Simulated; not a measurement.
# The self-interstitial O_i (4-fold void) in La2O3 (P-3m1) at charge −2, part 2 of 2

Aim: the structure, spin and electronic states of O_i (4-fold void) in La2O3 (P-3m1) with charge −2. The model is a cell of 40 host atoms with 1 O put in.

Plane-wave PAW DFT, PBEsol; relaxation and single points of a defect supercell at fixed charge in a uniform background.

So far: The starting structure; Relaxing the atoms, PBEsol.

## 3. Single point

Level of this step: plane-wave PAW DFT, PBEsol; single point of a charged defect supercell on the structure relaxed with PBEsol.

Defect states can disperse in a cell of this size, so the energy is taken again at a 2×2×2 shifted mesh, on the relaxed structure. This run also reports how far each state near the gap is spread, and the spin density at the nuclei.

The sampling is now a 2×2×2 shifted mesh.

Input file qm2_M2.point/input.yaml:

```yaml
crystal:
  checkpoint: "../qm2_M2.relax.run"
  host: checkpoint
total_charge: -2
basis:
  ecutwfc: 420
  xc_grid: 2
hamiltonian:
  xc: pbesol
kpoints:
  mp_grid: { grid: [2, 2, 2], shift: [0.5, 0.5, 0.5] }
magnetization:
  spin_polarized: true
  initial_magnetization: 2
  spin_locking: { lock_magnetization: hard }
scf:
  occupations: { method: fermi_dirac, width: 0.01 }
  max_iter: 60
output:
  forces: true
  eigenvalues: true
  charged_corrections:
    epsilon: [4.91, 4.91, 4.84]
    static_epsilon: [26.37, 26.37, 27.13]
    defect_position: [0.485695, 0.014305, 0.32249]
  eigenstates: { localisation: true }
  populations: true
  efg: {}
checkpoint:
  read: "../qm2_M2.relax.run"
  write: "../qm2_M2.point.run"
  compress: false
  write_wavefunctions: false
  write_every: 100000
```

Run with:

```
dft run input.yaml --threads 4 --pin off --max-ram 6594MiB --backend cpu --events-out ev --progress --plain --runs-dir out
```

Numbers of over 12 decimals in the logs are rounded to 6 here.

What it wrote:

```text
[...]
crystal.checkpoint: the structure is that of <dir>, a `relax` run, at its step 14: its result, under pbesol at a charge of -2 e; 41 atoms read, 0 with a starting moment; crystal.structure_sha256 for this input is
La: projections on atomic orbitals take those of the free atom [Kr 4d10] 4f0 5s2 5p6 5d1 6s2, of charge +0.00 (hamiltonian.pseudopotentials.projection_atoms); the dataset's partial waves leave at most 1.9e-5 of an orbital's norm unspanned inside its sphere
La: output.efg is read without spin–orbit coupling, which moves field gradients at and beside such atoms by some per cent and up to a factor of two; PAW files take it under magnetization.noncollinear and magnetization.spin_orbit
[...]
Crystal: 41 atoms, lattice volume = 638.538 Å³
Basis set: ecut = 420 eV, 12383 PW (Γ), exchange–correlation on 108×108×162 points (8 copies of the dense FFT grid, shifted against one another)
Bands: 206, of which v1, the nominal top of the filled ones, is band 164 counted from 1 (163 counted from 0)
Symmetry: 1 space group operations
[...]
k-points: 4 of 8 (time reversal used)
[...]
Stability of the state it starts from, as read at its close in the collinear treatment: not read negative (Ritz values of 1 − χ₀K, real part plus size of imaginary part, from 0.99 to 1.1, by its mixing steps under no symmetry); [...]
Starting moments: Σ|m| = 2 μB on 41 of 41 sites; this step starts from the density that it was given
[...]
iter 1 solved again at ethr=3.95e-5 eV; its pass at ethr=3.10e-3 eV (dr2=1.29e-1 eV) is discarded
[...]
SCF iter  11: F=-112649.828321 eV  HF=-112649.828321 eV  |F-HF|=5.09e-9  |Δ(HF+E_count)|=   1.76e-8  Δρ=7.39e-7 (↑6.81e-7 ↓7.39e-7)  dr2=1.60e-8  dr2_m=6.33e-10  M=2.000 μB ∫|m|=2.076 μB  ethr=3.05e-11  ⟨swp⟩=21.6  Hψ=8874  notcnv=0
SCF 1 converged in 11 iterations: F = -112649.828321 eV  dr2 = 1.60e-8
[...]
SCF converged after 11 iterations
[...]
Magnetization: 2.0000 μB (165.0000 up, 163.0000 down)
Absolute magnetization: 2.0785 μB (∫|ρ↑−ρ↓|, with the PAW one-centre terms)
[...]
Per-site moments (μB) at R_I (Å): [(0.015919, 0.959927), (0.014670, 0.924068), (0.012378, 0.926337), [... 38 left out ...]
Free energy (F): -112649.828321 eV
[...]
Internal energy: -112649.825361 eV  (E = F + TS)
E sigma→0 (E₀):  -112649.826841 eV
Entropy (-TS):   -0.002961 eV (-0.072 meV/atom)
Fermi energy:    12.466158 (↑ 13.913407, ↓ 10.726621) eV
[...]
--- Forces (eV/Å), atoms counted from 1 ---
  atom   1  La    -0.13093703     0.07866034    -0.07409546
  atom   2  La    -0.00724289    -0.05963636    -0.08148895
  atom   3  O      0.08825070     0.01050141    -0.21882265
  [... 7 atoms left out ...]
  atom  11  La    -0.02194390    -0.09263569    -0.06460925
  [... 1 atom left out ...]
  atom  13  O     -0.03177194     0.12031135    -0.16686968
  atom  14  O      0.11069044    -0.06069774     0.14785402
  [... 6 atoms left out ...]
  atom  21  La     0.15580848     0.10380560    -0.03948320
  [... 2 atoms left out ...]
  atom  24  O      0.02156888    -0.08940203     0.19525001
  [... 5 atoms left out ...]
  atom  30  O     -0.00500104    -0.00997083    -0.00831995
  [... 3 atoms left out ...]
  atom  34  O     -0.10533444    -0.03572582     0.32008309
  [... 6 atoms left out ...]
  atom  41  O     -0.00689223    -0.03114137    -0.06105529
  max |Σ_I F_I| component: 4.72e-6 eV/Å
--- PAW observables at the nuclei: V_zz in 10²¹ V/m², potentials from the cell's mean, atoms counted from 1 ---
  atom   1  La V_zz =   +12.977514   η = 0.6316   by run symmetry: allowed
            electrostatic potential = -9878.866045 V   contact ρ = 2244024.015692 e/Å³   contact ρ_s (e/Å³): all electrons +0.139771, valence +0.234090
  [... 2 lines on atoms farther from the defect left out ...]
  atom   3  O  V_zz =    -2.927131   η = 0.3050   by run symmetry: allowed
[...]
atom  11  La V_zz =    +9.440036   η = 0.6599   by run symmetry: allowed
[...]
atom  13  O  V_zz =    +0.662947   η = 0.5888   by run symmetry: allowed
[...]
atom  14  O  V_zz =    -2.791985   η = 0.4878   by run symmetry: allowed
[...]
atom  21  La V_zz =   +14.019630   η = 0.8181   by run symmetry: allowed
[...]
atom  24  O  V_zz =    +2.763790   η = 0.2494   by run symmetry: allowed
[...]
atom  30  O  V_zz =    -1.608667   η = 0.1040   by run symmetry: allowed
[...]
atom  34  O  V_zz =    -2.289101   η = 0.3139   by run symmetry: allowed
[...]
atom  41  O  V_zz =   +15.883377   η = 0.2039   by run symmetry: allowed
[...]
F Makov-Payne    = n/a  (the rows are of the electrons' constant alone; dft place-levels tells what screens the charge)
[...]
--- Band table (eV; the first three rows and the last of 8) ---
[...]
[... further k-points left out ...]
--- Löwdin populations: 41 sites ---
  site symbol       q [e]    m [muB]
     0     La     10.2297     0.0301
     1     La     10.3064     0.0512
     2      O      6.4589     0.0128
  [... 7 atoms left out ...]
    10     La     10.2236     0.0620
  [... 1 atom left out ...]
    12      O      6.4399     0.0838
    13      O      6.4533     0.0172
  [... 6 atoms left out ...]
    20     La     10.2270     0.0481
  [... 2 atoms left out ...]
    23      O      6.4083     0.2085
  [... 5 atoms left out ...]
    29      O      6.6474    -0.0015
  [... 3 atoms left out ...]
    33      O      6.4511     0.0342
  [... 6 atoms left out ...]
    40      O      6.3893     0.6213
  spilling = 0.002434 (of n_electrons = 328.000000)
```

Elapsed: 2.4 min, on 4 threads of Arm Neoverse V1, shared host; peak memory 3.1 GiB.

Under PBEsol at a 2×2×2 shifted mesh the largest force component on this structure is 0.43 eV/Å, so it isn't at rest in these settings.

From eigenstates.tsv, first k-point; energies on the run's zero. The participation number counts the atoms that a state is spread over, of 41; bands count from 0.

```csv
spin,band,energy (eV),occupation,participation,largest share on,share
down,157,9.819,1.00,21.9,O15,0.08
down,158,9.851,1.00,21.8,O5,0.08
down,159,9.886,1.00,13.7,O29,0.10
down,160,9.908,1.00,19.5,O15,0.11
down,161,10.175,1.00,9.6,O41,0.26
down,162,10.419,1.00,4.8,O41,0.42
down,163,11.033,0.00,3.1,O41,0.53
down,164,14.011,0.00,34.2,La17,0.04
down,165,14.089,0.00,32.3,La27,0.05
down,166,14.263,0.00,30.7,La17,0.06
down,167,14.297,0.00,30.7,La37,0.05
up,159,9.867,1.00,14.5,O19,0.10
up,160,9.883,1.00,20.7,O15,0.10
up,161,9.990,1.00,10.8,O41,0.24
up,162,10.036,1.00,15.2,O41,0.16
up,163,10.216,1.00,7.2,O41,0.32
up,164,13.877,0.97,32.8,La17,0.05
up,165,14.045,0.00,32.4,La27,0.05
up,166,14.181,0.00,27.6,La17,0.07
up,167,14.217,0.00,31.0,La11,0.06
up,168,14.266,0.00,30.0,La11,0.06
up,169,14.321,0.00,29.9,La21,0.06
```

Valence electrons by atom (Löwdin), nearest atoms first, with the excess over far atoms of the same element, which can also hold differences between inequivalent host sites (the log counts sites from 0):

| atom | distance from the centre (Å) | electrons | excess |
| --- | --- | --- | --- |
| O41 | 0.75 | 6.389 | -0.153 |
| La1 | 2.12 | 10.230 | -0.034 |
| O24 | 2.20 | 6.408 | -0.134 |
| O30 | 2.25 | 6.647 | 0.105 |
| O14 | 2.30 | 6.453 | -0.089 |
| La21 | 2.36 | 10.227 | -0.037 |
| La11 | 2.38 | 10.224 | -0.040 |
| O34 | 2.60 | 6.451 | -0.091 |

The largest moments in the atoms' spheres: O41 0.57, O24 0.21, O13 0.08, O34 0.03, La31 0.03, La17 0.02 μB.

Contact couplings A = (2/3) μ0 ge μB gN μN ρs / (2S h), for each element's most abundant magnetic isotope:

| atom | isotope | distance from the centre (Å) | contact spin density (e/Å³) | A (MHz) |
| --- | --- | --- | --- | --- |
| La31 | 139La | 4.41 | 0.822 | 38.8 |
| La37 | 139La | 4.40 | 0.410 | 19.3 |
| La6 | 139La | 5.74 | 0.354 | 16.7 |
| La2 | 139La | 4.98 | 0.324 | 15.3 |
| O24 | 17O | 2.20 | 0.299 | -13.4 |
| O41 | 17O | 0.75 | 0.264 | -11.9 |
| La21 | 139La | 2.36 | -0.194 | -9.2 |
| La32 | 139La | 3.39 | 0.165 | 7.8 |
| La22 | 139La | 3.18 | -0.144 | -6.8 |
| La1 | 139La | 2.12 | 0.140 | 6.6 |

From the caveats of place-levels on the PBEsol run of this state at a 2×2×2 shifted mesh, each cut to its opening words:

- charge −2 (2 μB): how wide its charge is, is not read beside other atoms or cores, and a band state would take no correction
- charge −2 (2 μB): the host's ions (past the first shell or, of a walk that freed a part, those that it held) aren't shown at rest: they stand up to 0.205 Å off their sites, 0.62 [...]
- charge −2 (2 μB): its sublattices stand up to 0.0183 Å off the host's, which by the two runs' forces adds about +0.05 eV to its energy against the host's, and moves the band [...]
- charge −2 (2 μB): its displacements don't fall off away from the defect: farther atoms stand 0.05 Å off the host's places
- charge −2 (2 μB): its moments are held at its close (magnetization.spin_locking), by a field of 1.441 eV a Bohr magneton, and its energy and levels are of the state that this [...]

## 4. What came out

```json
{
  "charge": "−2",
  "total moment": "2.00 μB, locked in the input",
  "energy over the lowest state of this charge, uncorrected": "3.14 eV",
  "energy gained in the first finished relaxation of this state as set up": "2.07 eV, from the start as set up",
  "largest displacement from the places given at the start": "0.74 Å",
  "neighbours of O41": "O 2.28, La 2.49, O 2.55, O 2.56, La 2.56, O 2.58, O 2.59, O 2.59 Å",
  "states at the filling edge": "filled in part",
  "largest moment in an atom's sphere": "0.57 μB on O41"
}
```

**Reading.** At charge −2 the cell relaxes by 2.07 eV from its start (a figure that depends in part on that start) in its first finished relaxation; after the last one (PBEsol) atoms stand up to 0.74 Å from the places given at the start. place-levels (PBEsol) holds charge −2 at 0 μB (lowest) and 2 μB (3.14 eV over the lowest), and puts (−1/−2) at 0.85 eV (no change of the lowest state) above the valence top, with a gap of 3.76 eV. Another run of this charge, with another spin or start, lies 3.14 eV lower under PBEsol at a 2×2×2 shifted mesh, so this is not the ground state. The energy fell by 2.070 eV from the randomly displaced start; against the sites as typed, O41 ends farthest off, by 0.74 Å, once the mean shift is taken out. O41 ends 0.75 Å from where it was put, so the defect's name tells the start alone. Under PBEsol at a 2×2×2 shifted mesh, some levels at the filling edge are filled in part, under a smearing of 0.01 eV. What this leaves open: the images are only 7.8 Å apart; PBEsol makes the gap too small and tends to spread out bound carriers; spin–orbit coupling, which can matter with heavy atoms, is left out; force components of up to 0.43 eV/Å remain in a run at the final settings.

[Logs are printed without paths, hosts, clocks, repeated set-up lines and the standing remarks that a program may print on its own settings, such as how far it seeks lower states.]

[Hosts, paths, dates, database ids (printed as entryN), source tags and the programs' standing remarks are cut or masked in the printed files.]

[A defect's name tells the site on which it was built; relaxed atoms can leave that site.]

[For some hosts the program warned that the k-mesh of the response run may be too coarse for force constants and the static dielectric constant; such warnings are not shown here.]
